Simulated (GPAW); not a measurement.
# Collinear magnetic orders of MnCO3 (Rhodochrosite) with GPAW

Aim: find out whether MnCO3 (Rhodochrosite) carries moments, and which collinear order costs least.

Method: PBE with U = 4 eV on Mn d; plane waves with GPAW's PAW setups, scalar-relativistic, in GPAW 26.7.0.

Most raw output is cut from this account.

## Step 1: Starting point

The structure is trigonal, space group R-3c (No. 167). The conventional cell has a = 4.773 Å, b = 4.773 Å, c = 15.642 Å, α = 90.00°, β = 90.00°, γ = 120.00°. Nearest to Mn lie 6 O at 2.19 Å. C has 3 O at 1.29 Å nearest. O has 1 C at 1.29 Å and 2 Mn at 2.19 Å nearest. Farther neighbours and most contacts between anions are not listed.

## Step 2: Start 1: ferro ++

The parallel start comes first: it fits the smallest cell, keeps the most symmetry and shows whether parallel moments form. A Hubbard term is added for the open shell, at a value in common use.

The input, order1.py:

```python
import json
import numpy as np
from ase import Atoms
from ase.parallel import paropen, parprint
from gpaw import GPAW

atoms = Atoms(['Mn', 'Mn', 'C', 'C', 'O', 'O', 'O', 'O', 'O', 'O'],
    cell=[[2.3865, 1.37784642, 5.214],
         [-2.3865, 1.37784642, 5.214],
         [0.0, -2.75569283, 5.214]],
    scaled_positions=[[0.0, 0.0, 0.0],
         [0.5, 0.5, 0.5],
         [0.25, 0.25, 0.25],
         [0.75, 0.75, 0.75],
         [0.5195, 0.9805, 0.25],
         [0.25, 0.5195, 0.9805],
         [0.9805, 0.25, 0.5195],
         [0.4805, 0.0195, 0.75],
         [0.75, 0.4805, 0.0195],
         [0.0195, 0.75, 0.4805]],
    pbc=True,
    magmoms=[4.5, 4.5, 0.0, 0.0, 0.0, 0.0, 0.0, 0.0, 0.0, 0.0])
atoms.calc = GPAW(mode={'name': 'pw', 'ecut': 700},
    xc='PBE',
    kpts={'size': (6, 6, 6), 'gamma': True},
    occupations={'name': 'fermi-dirac', 'width': 0.05},
    convergence={'density': 1e-05, 'energy': 1e-05},
    maxiter=200,
    setups={'Mn': ':d,4.0'},
    symmetry={'tolerance': 1e-4},
    txt='order1.txt')
e = atoms.get_potential_energy(force_consistent=True)
res = {'free_energy': e, 'energy_sigma0': atoms.get_potential_energy(), 'fermi_energy': atoms.calc.get_fermi_level()}
res['moments'] = atoms.get_magnetic_moments().tolist()
res['total'] = atoms.get_magnetic_moment()
parprint('site moments (muB):', np.round(res['moments'], 3))
parprint(f"total moment: {res['total']:.3f} muB")
parprint(f'free energy: {e:.6f} eV')
atoms.calc.write('order1.gpw')
with paropen('results.json', 'w') as f:
    json.dump(res, f)
```

On the command line:

```bash
$ OMP_NUM_THREADS=1 mpirun -n 4 gpaw python order1.py > order1.log
```

Run time: 67 s. Hardware: 4 MPI ranks of Intel Xeon 6975P-C (Granite Rapids), shared host; peak memory 1.5 GiB.

Spin moment in the augmentation sphere by atom:

```
atom  spin moment in the augmentation sphere (μB)
 Mn1                                         4.55
 Mn2                                         4.55
  C3                                         0.02
  C4                                         0.02
  O5                                         0.03
  O6                                         0.03
  O7                                         0.03
  O8                                         0.03
  O9                                         0.03
 O10                                         0.03
```

Numbers from this step:

- magnetization: 10 μB
- final state: ferromagnetic

After 11 cycles the largest moment stands at 4.55 μB.

## Step 3: Start 2: antiferro +-

Another pattern of signs weighs the neighbour shells otherwise.

order2.py is the script of step 2 with these lines changed:

```diff
@@ -21,3 +21,3 @@
     pbc=True,
-    magmoms=[4.5, 4.5, 0.0, 0.0, 0.0, 0.0, 0.0, 0.0, 0.0, 0.0])
+    magmoms=[4.5, -4.5, 0.0, 0.0, 0.0, 0.0, 0.0, 0.0, 0.0, 0.0])
 atoms.calc = GPAW(mode={'name': 'pw', 'ecut': 700},
@@ -30,3 +30,3 @@
     symmetry={'tolerance': 1e-4},
-    txt='order1.txt')
+    txt='order2.txt')
 e = atoms.get_potential_energy(force_consistent=True)
@@ -38,3 +38,3 @@
 parprint(f'free energy: {e:.6f} eV')
-atoms.calc.write('order1.gpw')
+atoms.calc.write('order2.gpw')
 with paropen('results.json', 'w') as f:
```

On the command line:

```bash
$ OMP_NUM_THREADS=1 mpirun -n 4 gpaw python order2.py > order2.log
```

The job ended after 65 s (4 MPI ranks; peak memory 1.6 GiB; 4.3 min of CPU time).

Spin moment in the augmentation sphere by atom:

```
atom  spin moment in the augmentation sphere (μB)
 Mn1                                         4.54
 Mn2                                        -4.54
  C3                                         0.00
  C4                                         0.00
  O5                                         0.00
  O6                                         0.00
  O7                                         0.00
  O8                                         0.00
  O9                                         0.00
 O10                                         0.00
```

Numbers from this step:

```yaml
magnetization: 0 μB
final_state: antiferromagnetic
```

It lies 12.1 meV a seeded atom under the first start, and its largest moment is 4.54 μB against 4.55 μB.

## Step 4: Start 3: no spin polarisation

A run without seeds gives the energy of the state without moments.

nospin.py is the script of step 3 with these lines changed:

```diff
@@ -20,4 +20,3 @@
          [0.0195, 0.75, 0.4805]],
-    pbc=True,
-    magmoms=[4.5, -4.5, 0.0, 0.0, 0.0, 0.0, 0.0, 0.0, 0.0, 0.0])
+    pbc=True)
 atoms.calc = GPAW(mode={'name': 'pw', 'ecut': 700},
@@ -30,11 +29,7 @@
     symmetry={'tolerance': 1e-4},
-    txt='order2.txt')
+    txt='nospin.txt')
 e = atoms.get_potential_energy(force_consistent=True)
 res = {'free_energy': e, 'energy_sigma0': atoms.get_potential_energy(), 'fermi_energy': atoms.calc.get_fermi_level()}
-res['moments'] = atoms.get_magnetic_moments().tolist()
-res['total'] = atoms.get_magnetic_moment()
-parprint('site moments (muB):', np.round(res['moments'], 3))
-parprint(f"total moment: {res['total']:.3f} muB")
 parprint(f'free energy: {e:.6f} eV')
-atoms.calc.write('order2.gpw')
+atoms.calc.write('nospin.gpw')
 with paropen('results.json', 'w') as f:
```

On the command line:

```bash
$ OMP_NUM_THREADS=1 mpirun -n 4 gpaw python nospin.py > nospin.log
```

Elapsed: 50 s, on 4 MPI ranks; peak memory 1.3 GiB; 3.3 min of CPU time.

Read from the output:

```
final state : non-magnetic (no spin polarisation)
```

It lies 4565 meV a seeded atom over the first start.

## Step 5: Energies of the orders

These are free energies at a smearing of 0.05 eV, so its entropy term is in the differences. They are divided by the number of seeded atoms, so that cells of unlike size compare.

Orders:

```
               start        final state  typed order kept  energy over the lowest (meV a seeded atom)  largest site moment (μB)  net moment (μB a primitive cell)  mesh matched  CPU time (s)
            ferro ++      ferromagnetic               yes                                       12.14                     4.555                                10           yes         268.5
        antiferro +-  antiferromagnetic               yes                                           0                     4.545                                 0           yes         260.8
no spin polarisation       non-magnetic                 -                                        4577                         0                                 0           yes         198.8
```

## Step 6: Results

```json
{
  "lowest state found": "antiferromagnetic (typed antiferro +-)",
  "largest site moment": "4.54 μB",
  "next state": "ferromagnetic, 12.1 meV a seeded atom higher",
  "run without spin seeds, over the lowest": "4577 meV a seeded atom"
}
```

The lowest state found is antiferromagnetic, reached from the start antiferro +-, with moments up to 4.54 μB. The next state costs 12 meV a seeded atom. Under a U a spinless open shell is left with part-filled orbitals, which the U penalises, so its energy is no clean measure of what the moments gain. Only 3 starts are shown; other collinear patterns, canted and longer-period orders are not.

[Logs and program files are shortened in this print: banners, set-up blocks, solver, clock and traceback lines can be left out without a mark of their own.]

[Logs are printed without paths, hosts, clocks, repeated set-up lines and the standing remarks that a program may print on its own settings, such as how far it seeks lower states.]

[Hosts, paths, dates, database ids (printed as entryN), source tags and the programs' standing remarks are cut or masked in the printed files.]

[Where a cell is said to come from a database of computed structures, the database is the Materials Project.]
